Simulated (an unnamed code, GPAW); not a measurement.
# Accuracy in the optics of PbSeS (model structure)

How far do the settings move the optical read-outs of PbSeS (model structure)? The structure is a model built here, which may or may not match a known phase. The cell is first relaxed with the unnamed code.

Main program and level: GPAW 26.7.0; DFT, RPBE, plane-wave PAW (GPAW data sets), scalar-relativistic, RPA, optical limit.

## (1) The starting structure

The cell holds 3 atoms: 1 Pb, 1 Se and 1 S. Its edges and angles: a = 3.825 Å, b = 3.825 Å, c = 29.976 Å, α = 90.0°, β = 90.0°, γ = 120.0°. All Sn replaced by Pb in a single layer of SnSeS. Vacuum lies along c. The height across the vacuum is the one that the program set for its solve, not the one typed.

## (2) Relaxation

The structure was built or cut out here, so it is relaxed before any spectrum is computed.

This step: DFT, RPBE, plane-wave PAW, default files, scalar-relativistic, relaxation (unnamed code).

Input file input.yaml:

```yaml
crystal:
  lattice:
    - [3.8252831424, 5.8e-09, 0.0]
    - [-1.9126415762, 3.3127923751, 0.0]
    - [0.0, 0.0, 19.0352208]
  atoms:
    - { symbol: Pb, position: [0.3333333333, 0.6666666667, 0.49609936] }
    - { symbol: Se, position: [0.0, 0.0, 0.58110632] }
    - { symbol: S, position: [0.6666666667, 0.3333333333, 0.41889368] }
  periodic: [true, true, false]
kpoints:
  mp_grid: { grid: [7, 7, 1] }
scf:
  occupations: { method: fermi_dirac, width: 0.05 }
hamiltonian:
  xc: rpbe
output:
  forces: true
  stress: true
relax:
  f_tol: 0.02
  max_steps: 50
  cell: {}
```

Started as:

```sh
$ dft run input.yaml --threads 1 --pin off --max-ram 4096MiB --backend cpu --events-out ev --progress --plain --runs-dir out
```

Numbers of over 12 decimals in the logs are rounded to 6 here.

The log of the run:

```text
[...]
F+E_penalty+E_count = -18302.35381169 eV   max|allowed force component| = 1.406e-2 eV/Å   (the final SCF, on the basis selected at the relaxed cell)
  cell:  # Å, volume = 412.5763 Å³
    - [3.986608, 6.030797990454665e-9, 0]
    - [-1.993304, 3.452504, 0]
    - [0, 0, 29.975507]
  atoms:
    - { symbol: Pb, position: [0.333333, 0.666667, 0.314830] }
    - { symbol: Se, position: [7.60370195705516e-19, 1.0386850063358245e-18, 0.371288] }
    - { symbol: S, position: [0.666667, 0.333333, 0.263944] }
[key lines of the parts left out:]
SCF converged after 9 iterations
Free energy (F): -18302.353812 eV
Fermi energy:    -6.076069 eV
P = ½ c Tr σ = 0.0276 N/m
```

Elapsed: 33 s, on 1 thread of Arm Neoverse V2, shared host; peak memory 0.51 GiB.

With the open boundary the program solves in a cell lengthened to 30.0 Å along the normal; volumes below are of that cell.

Step by step:

```csv
step,energy less that of the first step (eV),largest force component (eV/Å),volume (Å³)
1,0.0000,1.0974,379.86
2,-0.1285,0.5182,390.09
3,-0.2007,0.2101,405.89
4,-0.2075,0.0613,412.65
5,-0.2079,0.0141,412.58
6*,-0.2083,0.0141,412.58
```

Relaxation steps marked * repeat the geometry before them on a plane-wave basis chosen anew for their cell, so energy and pressure can jump there.

The run keeps the 6 symmetry operations that it works with, so distortions that break them were not tested.

```
cell as run  before  after  change
      a (Å)   3.825  3.987  +4.2 %
      b (Å)   3.825  3.987  +4.2 %
```

The atoms that moved most (Å, along periodic axes as changes of fractional coordinates times the final cell, across vacuum about the mean position):

| atom | dx | dy | dz | length |
| --- | --- | --- | --- | --- |
| Se2 | 0.000 | 0.000 | 0.068 | 0.068 |
| S3 | 0.000 | 0.000 | -0.062 | 0.062 |
| Pb1 | 0.000 | 0.000 | -0.006 | 0.006 |

Final coordinates:

```
Pb Se S
1.0
     3.98661    0.00000    0.00000
    -1.99330    3.45250    0.00000
     0.00000    0.00000   29.97551
Pb Se S
1 1 1
Direct
  0.33333 0.66667 0.31483
  0.00000 0.00000 0.37129
  0.66667 0.33333 0.26394
```

The relaxation ends with a largest force component of 0.014 eV/Å.

## (3) Ground state

First the ground state: is it a metal or has it a gap?

This step: DFT, RPBE, plane-wave PAW (GPAW data sets), scalar-relativistic, ground state (GPAW 26.7.0).

The cell differs from the one that the last finished run ended in (c 29.976 → 19.035 Å).

Input file gs.py:

```python
from ase import Atoms
from ase.dft.bandgap import bandgap
from gpaw import GPAW, PW, FermiDirac

atoms = Atoms(['Pb', 'Se', 'S'],
              cell=[[3.986608147783, 0.000000006002, 0.000000000000],
                    [-1.993304079090, 3.452503927913, 0.000000000000],
                    [0.000000000000, 0.000000000000, 19.035220800000]],
              scaled_positions=[[0.333333333333, 0.666666666667, 0.495612080300],
                                [0.000000000000, 0.000000000000, 0.584519686800],
                                [0.666666666667, 0.333333333333, 0.415480313200]],
              pbc=[True, True, False])
atoms.calc = GPAW(mode=PW(400), xc='RPBE', kpts={'size': (7, 7, 1), 'gamma': True},
                  occupations=FermiDirac(0.05), maxiter=150, txt='gs.txt')
print('energy (eV)', atoms.get_potential_energy())
print('Fermi level (eV)', atoms.calc.get_fermi_level())
print('valence electrons', atoms.calc.get_number_of_electrons())
print('gap (eV)', bandgap(atoms.calc, output=None)[0])
print('direct gap (eV)', bandgap(atoms.calc, direct=True, output=None)[0])
atoms.calc.write('gs.gpw')
```

Started as:

```sh
$ OMP_NUM_THREADS=1 python gs.py
```

The log of the run:

```text
__  _  _
 | _ |_)|_||  |
 |__||  | ||/\| - 26.7.0

Versions:
  Python: 3.12.14
  ASE:    3.29.0
  Numpy:  2.5.5
  Scipy:  1.18.1
  Libxc:  7.0.0

Input parameters:
  mode=PW(ecut=400.0),
  kpts=MonkhorstPack(size=(7, 7, 1), gamma=True),
  maxiter=150,
  occupations=Occupations(name='fermi-dirac', width=0.05, fixmagmom=False),
  xc=XC(name='RPBE')

Diagonalizing LCAO Hamiltonian
Converting LCAO to pw mode

       Se
[...]
|         15 |         1.834 |     0.000 |
|         16 |         1.834 |     0.000 |

Gap: 0.403 eV
Transition (v -> c):
  (s=0, k=0, n=12, [0.00, 0.00, 0.00]) -> (s=0, k=5, n=13, [0.43, 0.00, 0.00])
Direct/indirect transitions are different
Direct gap: 0.662 eV
Transition at: (s=0, k=5, n=12, [0.43, 0.00, 0.00])
vacuum-level: 3.303  # V

--- standard output ---
energy (eV) -10.371470
Fermi level (eV) -2.762213
valence electrons 26.0
gap (eV) 0.403083
direct gap (eV) 0.662433
[key lines of the parts left out:]
Converged in 11 steps
Free energy:     -10.372522
dipole moment: (-8.952016, -11.760255, 0.038800)  # |e|*Ang
```

Numbers from this step:

| Property | Result |
| --- | --- |
| energy | -10.37 eV |
| Fermi energy | -2.762 eV |
| gap on the k-mesh | 0.4031 eV |
| direct gap on the mesh | 0.6624 eV |
| electrons | 26 |

There is a gap, 0.40 eV on this mesh (points off the mesh can give less), so no carriers' term is needed.

## (4) Bands for the response

At the fixed density, many empty bands are solved on the mesh of the response, since the spectrum sums over them.

This step: DFT, RPBE, plane-wave PAW (GPAW data sets), scalar-relativistic, bands at fixed density (GPAW 26.7.0).

Input file nscf.py:

```python
from ase.dft.bandgap import bandgap
from gpaw import GPAW, FermiDirac

calc = GPAW('gs.gpw').fixed_density(kpts={'size': (18, 18, 1), 'gamma': True}, nbands=60, convergence={'bands': 54},
                                    occupations=FermiDirac(0.001), txt='nscf.txt')
print('gap (eV)', bandgap(calc, output=None)[0])
print('direct gap (eV)', bandgap(calc, direct=True, output=None)[0])
print('top band over the Fermi level (eV)', min(calc.get_eigenvalues(kpt=k)[53] for k in range(len(calc.get_ibz_k_points()))) - calc.get_fermi_level())
calc.write('full.gpw', mode='all')
```

Started as:

```sh
$ OMP_NUM_THREADS=1 python nscf.py
```

The log of the run:

```text
Diagonalizing LCAO Hamiltonian
Converting LCAO to pw mode
convergence criteria:
- Maximum integral of absolute [eigenst]ate change: 4e-08 eV^2 / valence electron
maximum number of iterations: 150

SCF iterations
|iter     |      energy | eigst |  dens |
|iter:   1||             | +3.51 |       |
|iter:   2||             | +2.19 |       |
|iter:   3||             | +1.31 |       |
[...]
|iter:  14||             | -6.80 |       |
|iter:  15||             | -7.23 |       |
|iter:  16||             | -7.55c|       |
SCF steps: 16
  __  _  _
 | _ |_)|_||  |
 |__||  | ||/\| - 26.7.0

Versions:
  Python: 3.12.14
  ASE:    3.29.0
  Numpy:  2.5.5
  Scipy:  1.18.1
  Libxc:  7.0.0

Input parameters:
  mode=PW(ecut=400.0),
  convergence={'bands': 54},
  gpts=array([20, 20, 90]),
  kpts=MonkhorstPack(size=(18, 18, 1), gamma=True),
  maxiter=150,
  nbands=60,
  occupations=Occupations(name='fermi-dirac', width=0.001, fixmagmom=False),
  parallel={},
  xc=XC(name='RPBE')

--- standard output ---
gap (eV) 0.329356
direct gap (eV) 0.603300
top band over the Fermi level (eV) 18.383086
```

Read-outs, printed or worked out from the files:

| Quantity | Value |
| --- | --- |
| gap on the k-mesh | 0.3294 eV |
| direct gap on the mesh | 0.6033 eV |

## (5) Dielectric function, RPA

Local fields let the induced charge screen the field inside the cell, which as a rule lowers ε, most along directions where the density is uneven.

This step: DFT, RPBE, plane-wave PAW (GPAW data sets), scalar-relativistic, RPA, optical limit (GPAW 26.7.0).

Input file df.py:

```python
from gpaw.response.df import DielectricFunction

df = DielectricFunction('full.gpw', frequencies={'type': 'nonlinear', 'domega0': 0.03, 'omega2': 8},
                        ecut=50,
                        eta=0.05,
                        nbands=54,
                        truncation='2D',
                        txt='df.txt')
for direction in ['x', 'z']:
    df.get_polarizability(xc='RPA', direction=direction, filename=f'df_{direction}.csv')
```

Started as:

```sh
$ OMP_NUM_THREADS=1 python df.py
```

The log of the run:

```text
Using integrator: PointIntegrator
NonLinearFrequencyDescriptor(from 0.000 to 36.497 eV, 422 points)
Nonperiodic BCs:  [False False  True]
Using integrator: PointIntegrator
NonLinearFrequencyDescriptor(from 0.000 to 36.497 eV, 422 points)
Nonperiodic BCs:  [False False  True]

Calculating chi0 body with:
    Ground state adapter containing:
    Number of spins: 1
    Number of kpoints: 324
    Number of irreducible kpoints: 37
    Number of completely occupied states: 13
    Number of partially occupied states: 13

    Linear response parametrization:
    q_c: [0.0, 0.0, 0.0]
[...]
Calculating chi0 optical extensions with:
    Ground state adapter containing:
    Number of spins: 1
    Number of kpoints: 324
    Number of irreducible kpoints: 37
    Number of completely occupied states: 13
    Number of partially occupied states: 13

    Linear response parametrization:
    Number of frequency points: 422
    Planewave cutoff: 50.0
    Number of bands: 54
    Number of planewaves: 201
    Broadening (eta): 0.05
Integrating chi0 head and wings.

Symmetries of q_c:
    Direct symmetries (Uq -> q): 6
    Indirect symmetries (TUq -> q): 6
In total 12 allowed symmetries.

37 groups of equivalent kpoints. 88.580247% reduction.

Integral kind: spectral function wings
```

Read-outs, printed or worked out from the files:

```
static polarisability along x : 6.389 Å
```

The absorbance of the free sheet, E ∥ x has structure finer than the step of the table below, so its rows give means over 0.5 eV, whole bins alone (the curve runs from 0 to 18.3 eV). Peaks (eV: height): 2.51: 15.5, 4.61: 17.4, 5.17: 11.2, 5.92: 12.0, 6.28: 16.7, 8.77: 10.1, 9.22: 9.34.

Sum at mesh points, not converged in k; values under the direct gap are tails of Lorentzian lines. Table of absorbance of the free sheet, E ∥ x by photon energy; means over each step:

```csv
photon energy (eV),"absorbance of the free sheet, E ∥ x (%)"
0.5,0.352
1.0,1.74
1.5,3.44
2.0,3.75
2.5,11.1
3.0,7.03
3.5,6.63
4.0,9.67
4.5,14.7
5.0,10.1
5.5,7.88
6.0,11.4
6.5,11.2
7.0,4.85
7.5,2.92
8.0,2.70
8.5,5.52
9.0,8.56
9.5,6.24
10.0,4.93
10.5,4.36
11.0,4.71
11.5,4.54
12.0,3.54
12.5,4.06
13.0,4.12
13.5,4.55
14.0,4.41
14.5,3.52
15.0,3.07
15.5,2.65
16.0,2.52
16.5,2.26
17.0,1.96
17.5,2.12
18.0,2.47
```

## (6) Fewer bands

The geometry of step 5 again, with the band count changed.

How many empty bands does the window need?

df.py, as its differences from that of step 5:

```diff
@@ -5,6 +5,6 @@
                         eta=0.05,
-                        nbands=54,
+                        nbands=26,
                         truncation='2D',
                         txt='df.txt')
-for direction in ['x', 'z']:
+for direction in ['x']:
     df.get_polarizability(xc='RPA', direction=direction, filename=f'df_{direction}.csv')
```

Started as:

```sh
$ OMP_NUM_THREADS=1 python df.py
```

The log of the run:

```text
Using integrator: PointIntegrator
NonLinearFrequencyDescriptor(from 0.000 to 27.644 eV, 380 points)
Nonperiodic BCs:  [False False  True]
Using integrator: PointIntegrator
NonLinearFrequencyDescriptor(from 0.000 to 27.644 eV, 380 points)
Nonperiodic BCs:  [False False  True]

Calculating chi0 body with:
    Ground state adapter containing:
    Number of spins: 1
    Number of kpoints: 324
    Number of irreducible kpoints: 37
    Number of completely occupied states: 13
    Number of partially occupied states: 13

    Linear response parametrization:
    q_c: [0.0, 0.0, 0.0]
[...]
Calculating chi0 optical extensions with:
    Ground state adapter containing:
    Number of spins: 1
    Number of kpoints: 324
    Number of irreducible kpoints: 37
    Number of completely occupied states: 13
    Number of partially occupied states: 13

    Linear response parametrization:
    Number of frequency points: 380
    Planewave cutoff: 50.0
    Number of bands: 26
    Number of planewaves: 201
    Broadening (eta): 0.05
Integrating chi0 head and wings.

Symmetries of q_c:
    Direct symmetries (Uq -> q): 6
    Indirect symmetries (TUq -> q): 6
In total 12 allowed symmetries.

37 groups of equivalent kpoints. 88.580247% reduction.

Integral kind: spectral function wings
```

Numbers from this step:

| Quantity | Value |
| --- | --- |
| static polarisability along x | 6.332 Å |

The runs together. Absorbance of the free sheet against photon energy; read off at these points:

```
photon energy (eV)  base run (%)  fewer bands (%)
              0.00             0                0
              0.50         0.128            0.127
              1.00          1.61             1.60
              1.50          3.78             3.76
              2.00          3.94             3.92
              2.50          15.3             15.0
              3.00          7.29             7.26
              3.50          6.75             6.66
              4.00          10.1             9.85
              4.42          15.8             15.9
              4.50          14.3             14.4
              4.61          17.3             17.4
              5.00          9.05             9.08
              5.50          7.16                -
              5.92          11.9                -
              6.00          10.7                -
              6.28          16.7                -
              6.50          10.0                -
              7.00          4.87                -
              7.50          3.16                -
              8.00          2.98                -
              8.50          5.80                -
              9.00          7.49                -
              9.50          5.99                -
             10.00          4.56                -
             10.50          4.24                -
             11.00          5.03                -
             11.50          4.69                -
             12.00          3.54                -
             12.50          4.07                -
             13.00          3.86                -
             13.50          4.72                -
             14.00          4.75                -
             14.50          3.48                -
             15.00          3.04                -
             15.50          2.68                -
             16.00          2.42                -
             16.50          2.30                -
             17.00          1.86                -
             17.50          2.08                -
             18.00          2.51                -
```

The static polarisability goes from 6.39 to 6.33 Å.

## (7) Scissors of 1.5 eV

The gap is opened by hand; the transitions move up and the static response falls.

df.py, as its differences from that of step 6:

```diff
@@ -5,4 +5,5 @@
                         eta=0.05,
-                        nbands=26,
+                        nbands=54,
                         truncation='2D',
+                        eshift=1.5,
                         txt='df.txt')
```

Started as:

```sh
$ OMP_NUM_THREADS=1 python df.py
```

The log of the run:

```text
Using integrator: PointIntegrator
NonLinearFrequencyDescriptor(from 0.000 to 36.497 eV, 422 points)
Nonperiodic BCs:  [False False  True]
Using integrator: PointIntegrator
NonLinearFrequencyDescriptor(from 0.000 to 36.497 eV, 422 points)
Nonperiodic BCs:  [False False  True]

Calculating chi0 body with:
    Ground state adapter containing:
    Number of spins: 1
    Number of kpoints: 324
    Number of irreducible kpoints: 37
    Number of completely occupied states: 13
    Number of partially occupied states: 13

    Linear response parametrization:
    q_c: [0.0, 0.0, 0.0]
[...]
Calculating chi0 optical extensions with:
    Ground state adapter containing:
    Number of spins: 1
    Number of kpoints: 324
    Number of irreducible kpoints: 37
    Number of completely occupied states: 13
    Number of partially occupied states: 13

    Linear response parametrization:
    Number of frequency points: 422
    Planewave cutoff: 50.0
    Number of bands: 54
    Number of planewaves: 201
    Broadening (eta): 0.05
Integrating chi0 head and wings.

Symmetries of q_c:
    Direct symmetries (Uq -> q): 6
    Indirect symmetries (TUq -> q): 6
In total 12 allowed symmetries.

37 groups of equivalent kpoints. 88.580247% reduction.

Integral kind: spectral function wings
```

Numbers from this step:

* static polarisability along x: 3.944 Å

The sum runs over mesh points 0.10 Å⁻¹ apart with no interpolation, so peaks are partly noise of the mesh and static values carry its error.

(Continued in part 2 of 2.)

[Machine, clock and banner lines and Python warnings are left out of the logs.]

[Logs are printed without paths, hosts, clocks, repeated set-up lines and the standing remarks that a program may print on its own settings, such as how far it seeks lower states.]

[Hosts, paths, dates, database ids (printed as entryN), source tags and the programs' standing remarks are cut or masked in the printed files.]
